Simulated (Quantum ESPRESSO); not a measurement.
# Angle-resolved view of monolayer T-TaS2, part 8 of 13

Aim: the bands that angle-resolved photoemission would see on monolayer T-TaS2, and the vacuum level. The plain 1×1 cell leaves out the charge-density wave that the real sheet forms.

Quantum ESPRESSO 7.5; DFT, PBE, plane waves, ultrasoft GBRV pseudopotentials, scalar-relativistic (the session's first sound run).

So far, work function, upper face (eV): step 7 (planar potential and vacuum level) 5.01.

### 9. With spin–orbit coupling: self-consistent run

This step: DFT, PBE, plane waves, norm-conserving PseudoDojo pseudopotentials, with spin-orbit coupling (Quantum ESPRESSO 7.5).

Spin–orbit coupling splits and shifts levels of heavy atoms, so the bands are solved again with spinors.

The input, scf.in:

```
&control
  calculation = 'scf'
  prefix = 'pes'
  outdir = './tmp'
  pseudo_dir = './pp'
  tprnfor = .true.
/
&system
  ibrav = 0
  nat = 3
  ntyp = 2
  ecutwfc = 58.0
  ecutrho = 232.0
  occupations = 'smearing'
  nbnd = 42
  smearing = 'fd'
  degauss = 0.00147
  starting_magnetization(2) = -0.046
  noncolin = .true.
  lspinorb = .true.
/
&electrons
  conv_thr = 1.8e-08
  mixing_beta = 0.3
  electron_maxstep = 120
  mixing_mode = 'local-TF'
/
ATOMIC_SPECIES
S 32.0600 S.upf
Ta 180.9479 Ta.upf
CELL_PARAMETERS angstrom
 3.350000240 0.000000000 0.000000000
 -1.675000120 2.901183960 0.000000000
 0.000000000 0.000000000 17.930001930
ATOMIC_POSITIONS crystal
S 0.333333330 0.666666670 0.585496010
Ta 0.000000000 0.000000000 0.500000000
S 0.666666670 0.333333330 0.414503990
K_POINTS automatic
12 12 1 0 0 0
```

Command:

```sh
> OMP_NUM_THREADS=1 mpirun -n 4 pw.x -nk 4 -in scf.in > scf.out
```

The log of the run:

```text
[banner, memory and clock lines left out]
Program PWSCF v.7.5 starts

          URL

     Fixed quantization axis for GGA:    -0.000000   -0.000000   -1.000000
     Message from routine setup:
     using ibrav=0 with symmetry is DISCOURAGED, use correct ibrav instead

     G-vector sticks info

     bravais-lattice index     =            0
     lattice parameter (alat)  =       6.3306  a.u.
     unit-cell volume          =    1175.9722 (a.u.)^3
     number of atoms/cell      =            3
     number of atomic types    =            2
     number of electrons       =        25.00
     number of Kohn-Sham states=           42
     kinetic-energy cutoff     =      58.0000  Ry
     charge density cutoff     =     232.0000  Ry
     scf convergence threshold =      1.8E-08
     mixing beta               =       0.3000
     number of iterations used =            8  local-TF  mixing
     Exchange-correlation= PBE
                           (   1   4   3   4   0   0   0)
     Noncollinear calculation with spin-orbit

     celldm(1)=   6.330583  celldm(2)=   0.000000  celldm(3)=   0.000000
     celldm(4)=   0.000000  celldm(5)=   0.000000  celldm(6)=   0.000000

     crystal axes: (cart. coord. in units of alat)
               a(1) = (   1.000000   0.000000   0.000000 )
               a(2) = (  -0.500000   0.866025   0.000000 )
               a(3) = (   0.000000   0.000000   5.352239 )

     reciprocal axes: (cart. coord. in units 2 pi/alat)
               b(1) = (  1.000000  0.577351 -0.000000 )
               b(2) = (  0.000000  1.154701  0.000000 )
               b(3) = (  0.000000 -0.000000  0.186838 )

     PseudoPot. # 1 for S  read from file:
     ./pp/S.upf
     Pseudo is Norm-conserving + core correction, Zval =  6.0
     Generated using ONCVPSP code by D. R. Hamann
     Using radial grid of 1146 points, 10 beta functions with:
                l(1) =   0
                l(2) =   0
                l(3) =   1
                l(4) =   1
                l(5) =   1
                l(6) =   1
                l(7) =   2
                l(8) =   2
                l(9) =   2
               l(10) =   2

     PseudoPot. # 2 for Ta read from file:
     ./pp/Ta.upf
     Pseudo is Norm-conserving + core correction, Zval = 13.0
     Generated using ONCVPSP code by D. R. Hamann
     Using radial grid of 1484 points, 14 beta functions with:
                l(1) =   0
                l(2) =   0
                l(3) =   1
                l(4) =   1
                l(5) =   1
                l(6) =   1
                l(7) =   2
                l(8) =   2
                l(9) =   2
               l(10) =   2
               l(11) =   3
               l(12) =   3
               l(13) =   3
               l(14) =   3

     atomic species   valence    mass     pseudopotential
     S                 6.00    32.06000     S ( 1.00)
     Ta               13.00   180.94790     Ta( 1.00)

     12 Sym. Ops., with inversion, found

   Cartesian axes

     site n.     atom                  positions (alat units)
         1        S      tau(   1) = (  -0.0000000   0.5773500   3.1337146  )
         2        Ta     tau(   2) = (   0.0000000   0.0000000   2.6761195  )
         3        S      tau(   3) = (   0.5000000   0.2886750   2.2185244  )

     number of k points=    19  Fermi-Dirac smearing, width (Ry)=  0.0015
                       cart. coord. in units 2pi/alat
        k(    1) = (   0.0000000   0.0000000   0.0000000), wk =   0.0069444
        k(    2) = (   0.0000000   0.0962251   0.0000000), wk =   0.0416667
        k(    3) = (   0.0000000   0.1924502   0.0000000), wk =   0.0416667
        k(    4) = (   0.0000000   0.2886753   0.0000000), wk =   0.0416667
        k(    5) = (   0.0000000   0.3849004   0.0000000), wk =   0.0416667
        k(    6) = (   0.0000000   0.4811254   0.0000000), wk =   0.0416667
        k(    7) = (   0.0000000  -0.5773505   0.0000000), wk =   0.0208333
        k(    8) = (   0.0833333   0.1443376   0.0000000), wk =   0.0416667
        k(    9) = (   0.0833333   0.2405627   0.0000000), wk =   0.0833333
        k(   10) = (   0.0833333   0.3367878   0.0000000), wk =   0.0833333
        k(   11) = (   0.0833333   0.4330129   0.0000000), wk =   0.0833333
        k(   12) = (   0.0833333   0.5292380   0.0000000), wk =   0.0833333
        k(   13) = (   0.1666667   0.2886753   0.0000000), wk =   0.0416667
        k(   14) = (   0.1666667   0.3849004   0.0000000), wk =   0.0833333
        k(   15) = (   0.1666667   0.4811254   0.0000000), wk =   0.0833333
        k(   16) = (   0.1666667   0.5773505   0.0000000), wk =   0.0416667
        k(   17) = (   0.2500000   0.4330129   0.0000000), wk =   0.0416667
        k(   18) = (   0.2500000   0.5292380   0.0000000), wk =   0.0833333
        k(   19) = (   0.3333333   0.5773505   0.0000000), wk =   0.0138889

     Dense  grid:    70365 G-vectors     FFT dimensions: (  32,  32, 180)

     Generating pointlists ...
     new r_m :   0.3039 (alat units)  1.9238 (a.u.) for type    1
     new r_m :   0.3039 (alat units)  1.9238 (a.u.) for type    2

     Initial potential from superposition of free atoms

     starting charge      24.9990, renormalised to      25.0000

     negative rho (up, down):  3.202E-05 3.678E-03

     atom number    1 relative position :   -0.0000   0.5774   3.1337
     charge :     4.189639  (integrated on a sphere of radius 0.304)
     magnetization :          0.000000    0.000000   -0.012629
     magnetization/charge:    0.000000    0.000000   -0.003014
     polar coord.: r, theta, phi [deg] :     0.012629  180.000000  360.000000

     atom number    2 relative position :    0.0000   0.0000   2.6761
     charge :     9.804611  (integrated on a sphere of radius 0.304)
     magnetization :          0.000000    0.000000   -0.440140
     magnetization/charge:    0.000000    0.000000   -0.044891
     polar coord.: r, theta, phi [deg] :     0.440140  180.000000  360.000000

     atom number    3 relative position :    0.5000   0.2887   2.2185
     charge :     4.189639  (integrated on a sphere of radius 0.304)
     magnetization :          0.000000    0.000000   -0.012629
     magnetization/charge:    0.000000    0.000000   -0.003014
     polar coord.: r, theta, phi [deg] :     0.012629  180.000000  360.000000

     Starting wfcs are   36 randomized atomic wfcs +    6 random wfcs

     per-process dynamical memory:   160.4 Mb

     Self-consistent Calculation

     iteration #  1     ecut=    58.00 Ry     beta= 0.30
     Davidson diagonalization with overlap
[...]
iteration # 15     ecut=    58.00 Ry     beta= 0.30
     Davidson diagonalization with overlap
     ethr =  2.57E-10,  avg # of iterations =  4.6

     negative rho (up, down):  1.122E-05 0.000E+00

     total energy              =    -174.83972850 Ry
     estimated scf accuracy    <       0.00000004 Ry

     total magnetization       =    -0.00     0.00    -0.00 Bohr mag/cell
     absolute magnetization    =     0.00 Bohr mag/cell

     iteration # 16     ecut=    58.00 Ry     beta= 0.30
     Davidson diagonalization with overlap
     ethr =  1.43E-10,  avg # of iterations =  4.0

     negative rho (up, down):  1.191E-05 0.000E+00

     total energy              =    -174.83972864 Ry
     estimated scf accuracy    <       0.00000004 Ry

     total magnetization       =    -0.00    -0.00    -0.00 Bohr mag/cell
     absolute magnetization    =     0.00 Bohr mag/cell

     iteration # 17     ecut=    58.00 Ry     beta= 0.30
     Davidson diagonalization with overlap
     ethr =  1.43E-10,  avg # of iterations =  2.2

     negative rho (up, down):  1.227E-05 0.000E+00

     total energy              =    -174.83972867 Ry
     estimated scf accuracy    <       0.00000004 Ry

     total magnetization       =     0.00    -0.00    -0.00 Bohr mag/cell
     absolute magnetization    =     0.00 Bohr mag/cell

     iteration # 18     ecut=    58.00 Ry     beta= 0.30
     Davidson diagonalization with overlap
     ethr =  1.43E-10,  avg # of iterations =  2.0

     negative rho (up, down):  4.440E-06 0.000E+00

     total energy              =    -174.83972791 Ry
     estimated scf accuracy    <       0.00000004 Ry

     total magnetization       =     0.00    -0.00    -0.00 Bohr mag/cell
     absolute magnetization    =     0.00 Bohr mag/cell

     iteration # 19     ecut=    58.00 Ry     beta= 0.30
     Davidson diagonalization with overlap
     ethr =  1.42E-10,  avg # of iterations =  4.5

     atom number    1 relative position :   -0.0000   0.5774   3.1337
     charge :     4.336153  (integrated on a sphere of radius 0.304)
     magnetization :          0.000000    0.000000   -0.000012
     magnetization/charge:    0.000000    0.000000   -0.000003
     polar coord.: r, theta, phi [deg] :     0.000012  179.999363   84.592744

     atom number    2 relative position :    0.0000   0.0000   2.6761
     charge :     9.559319  (integrated on a sphere of radius 0.304)
     magnetization :         -0.000000    0.000000   -0.000089
     magnetization/charge:   -0.000000    0.000000   -0.000009
     polar coord.: r, theta, phi [deg] :     0.000089  179.999937  360.000000

     atom number    3 relative position :    0.5000   0.2887   2.2185
     charge :     4.336153  (integrated on a sphere of radius 0.304)
     magnetization :          0.000000    0.000000   -0.000012
     magnetization/charge:    0.000000    0.000000   -0.000003
     polar coord.: r, theta, phi [deg] :     0.000012  179.999363   84.592744

     End of self-consistent calculation

          k = 0.0000 0.0000 0.0000 (  8813 PWs)   bands (ev):

   -68.5700 -68.5698 -41.4238 -41.4231 -32.7325 -32.7314 -32.6719 -32.6710
   -14.6739 -14.6739 -13.1882 -13.1879  -6.1749  -6.1748  -3.7987  -3.7899
    -3.7012  -3.7011  -2.5877  -2.5869  -0.7150  -0.7143  -0.5869  -0.5787
     0.1379   0.1406   0.2415   0.2423   0.6033   0.6063   4.1167   4.1178
     4.1511   4.1513   4.4333   4.4337   4.7509   4.7517   5.4111   5.4112
     5.5914   5.5916

          k = 0.0000 0.0962 0.0000 (  8815 PWs)   bands (ev):

   -68.5691 -68.5689 -41.4275 -41.4268 -32.7349 -32.7338 -32.6872 -32.6862
   -14.5698 -14.5697 -13.1749 -13.1746  -6.0502  -6.0501  -4.0963  -4.0916
    -3.6938  -3.6901  -2.3123  -2.3109  -1.4553  -1.4530  -1.0485  -1.0448
     0.2360   0.2382   0.6313   0.6325   0.8913   0.8948   3.7867   3.7872
     4.1024   4.1029   4.6313   4.6319   4.9237   4.9244   5.6223   5.6224
     6.1053   6.1056

          k = 0.0000 0.1925 0.0000 (  8783 PWs)   bands (ev):

   -68.5667 -68.5666 -41.4376 -41.4369 -32.7567 -32.7559 -32.7129 -32.7121
   -14.2752 -14.2749 -13.1370 -13.1366  -5.7045  -5.7041  -4.6118  -4.6079
    -3.5875  -3.5830  -2.7883  -2.7848  -1.9995  -1.9983  -1.5688  -1.5661
    -0.0096  -0.0077   1.1882   1.1894   1.3955   1.3988   3.4415   3.4421
     4.0990   4.0994   5.0868   5.0874   5.3758   5.3766   6.1415   6.1417
     6.9916   6.9924

          k = 0.0000 0.2887 0.0000 (  8773 PWs)   bands (ev):

   -68.5635 -68.5633 -41.4514 -41.4508 -32.8149 -32.8141 -32.7188 -32.7179
[...]
7.0029   7.0042

          k = 0.0000 0.3849 0.0000 (  8773 PWs)   bands (ev):

[...]
7.1214   7.1220

          k = 0.0000 0.4811 0.0000 (  8740 PWs)   bands (ev):

[...]
7.8432   7.8436

          k = 0.0000-0.5774 0.0000 (  8766 PWs)   bands (ev):

[...]
8.3613   8.3616

          k = 0.0833 0.1443 0.0000 (  8807 PWs)   bands (ev):

[...]
6.8289   6.8295

          k = 0.0833 0.2406 0.0000 (  8787 PWs)   bands (ev):

[...]
7.4375   7.4382

          k = 0.0833 0.3368 0.0000 (  8771 PWs)   bands (ev):

[...]
7.2580   7.2587

          k = 0.0833 0.4330 0.0000 (  8752 PWs)   bands (ev):

[...]
7.6372   7.6377

          k = 0.0833 0.5292 0.0000 (  8777 PWs)   bands (ev):

[...]
8.0829   8.0835

          k = 0.1667 0.2887 0.0000 (  8780 PWs)   bands (ev):

[...]
7.2741   7.2745

          k = 0.1667 0.3849 0.0000 (  8766 PWs)   bands (ev):

[...]
7.6329   7.6332

          k = 0.1667 0.4811 0.0000 (  8760 PWs)   bands (ev):

[...]
8.1300   8.1305

          k = 0.1667 0.5774 0.0000 (  8774 PWs)   bands (ev):

[...]
8.5804   8.5822

          k = 0.2500 0.4330 0.0000 (  8750 PWs)   bands (ev):

[...]
8.0846   8.0850

          k = 0.2500 0.5292 0.0000 (  8757 PWs)   bands (ev):

[...]
-4.5133  -4.5109  -3.7775  -3.7761  -3.6154  -3.6138  -3.0482  -3.0468
     0.8923   0.8941   1.7369   1.7387   2.5018   2.5035   3.9292   3.9296
     5.1809   5.1817   6.5523   6.5525   7.3361   7.3369   8.0788   8.0801
     9.0266   9.0271

          k = 0.3333 0.5774 0.0000 (  8718 PWs)   bands (ev):

   -68.5554 -68.5552 -41.4860 -41.4853 -32.9326 -32.9316 -32.7590 -32.7578
   -12.7593 -12.7591 -12.6588 -12.6575  -5.3701  -5.3673  -5.2913  -5.2894
    -5.1071  -5.1062  -3.5993  -3.5988  -3.5247  -3.5220  -3.3306  -3.3293
     1.4864   1.4873   1.6222   1.6251   1.9246   1.9254   4.5190   4.5193
     4.5628   4.5633   6.4770   6.4772   8.2314   8.2319   8.5090   8.5094
     8.6557   8.6565

     the Fermi energy is     0.1316 ev

!    total energy              =    -174.83972767 Ry
     estimated scf accuracy    <       0.00000001 Ry
     smearing contrib. (-TS)   =      -0.00021542 Ry
     internal energy E=F+TS    =    -174.83951225 Ry

     The total energy is F=E-TS. E is the sum of the following terms:
     one-electron contribution =    -787.01461789 Ry
     hartree contribution      =     393.21955901 Ry
     xc contribution           =     -42.40420814 Ry
     ewald contribution        =     261.35975476 Ry

     total magnetization       =    -0.00    -0.00    -0.00 Bohr mag/cell
     absolute magnetization    =     0.01 Bohr mag/cell

     convergence has been achieved in  19 iterations

     Forces acting on atoms (cartesian axes, Ry/au):

     atom    1 type  1   force =     0.00000000    0.00000000    0.00660786
     atom    2 type  2   force =     0.00000000    0.00000000    0.00000000
     atom    3 type  1   force =     0.00000000   -0.00000000   -0.00660786

     Total force =     0.009345     Total SCF correction =     0.000031

     XML data file, charge density, pseudopotentials, collected wavefunctions

                                        0.00s GPU  (     647 calls)
```

The job ended after 4.3 min (4 MPI ranks of Intel Xeon Platinum 8259CL at 2.50GHz (Skylake/Cascade Lake), shared host).

Numbers from this step:

```yaml
free_energy: -2378.8157 eV
fermi_energy: 0.1316 eV
absolute_magnetization: 0.01 μB
```

### 10. With spin–orbit coupling: planar potential

pp.x writes the bare plus Hartree potential and average.x takes its planar mean, whose flat part in the vacuum is the vacuum level.

The input, pp.in:

```
&inputpp
  prefix = 'pes'
  outdir = './tmp'
  filplot = 'v.dat'
  plot_num = 11
/
```

The input, average.in:

```
1
v.dat
1.0
400
3
3.779
```

Command:

```sh
> OMP_NUM_THREADS=1 pp.x -in pp.in > pp.out
> OMP_NUM_THREADS=1 average.x < average.in > average.out
```

The log of the run:

```text
[banner, memory and clock lines left out]
Program POST-PROC v.7.5 starts

          URL

     ./tmp/pes.save/

     IMPORTANT: XC functional enforced from input :
     Exchange-correlation= PBE
                           (   1   4   3   4   0   0   0)
     Any further DFT definition will be discarded
     Please, verify this is what you really want

     G-vector sticks info

     Calling punch_plot, plot_num =  11
     Writing data to file  v.dat
     Message from routine chdens:
     namelist plot not found or invalid, exiting
```

Wall time 3.6 s (1 MPI rank).

This step gave:

* work function, upper face: 5.006 eV
* work function, lower face: 5.006 eV

From the Fermi level. Planar mean, electrostatic potential against z:

| z (Å) | planar mean, electrostatic potential (eV) |
| --- | --- |
| 0.0 | 5.01 |
| 0.5 | 5.01 |
| 1.0 | 5.01 |
| 1.5 | 5.01 |
| 2.0 | 5.01 |
| 2.5 | 5.01 |
| 3.0 | 5.01 |
| 3.5 | 5.01 |
| 4.0 | 5.00 |
| 4.5 | 5.00 |
| 5.0 | 4.99 |
| 5.5 | 4.91 |
| 6.0 | 4.52 |
| 6.5 | 2.63 |
| 7.0 | -5.31 |
| 7.5 | -12.5 |
| 8.0 | -7.20 |
| 8.5 | -14.5 |
| 9.0 | -25.0 |
| 9.5 | -12.3 |
| 10.0 | -7.74 |
| 10.5 | -12.5 |
| 11.0 | -3.69 |
| 11.5 | 3.10 |
| 12.0 | 4.62 |
| 12.5 | 4.93 |
| 13.0 | 4.99 |
| 13.5 | 5.00 |
| 14.0 | 5.01 |
| 14.5 | 5.01 |
| 15.0 | 5.01 |
| 15.5 | 5.01 |
| 16.0 | 5.01 |
| 16.5 | 5.01 |
| 17.0 | 5.01 |
| 17.5 | 5.01 |

(Continued in part 9 of 13.)

[Logs are printed without paths, hosts, clocks, repeated set-up lines and the standing remarks that a program may print on its own settings, such as how far it seeks lower states.]

[Hosts, paths, dates, database ids (printed as entryN), source tags and the programs' standing remarks are cut or masked in the printed files.]

[Maps of the electrostatic potential energy from the unnamed code leave out the sawtooth potential of an applied field or a dipole correction, so their vacuum need not be flat; work functions include it.]
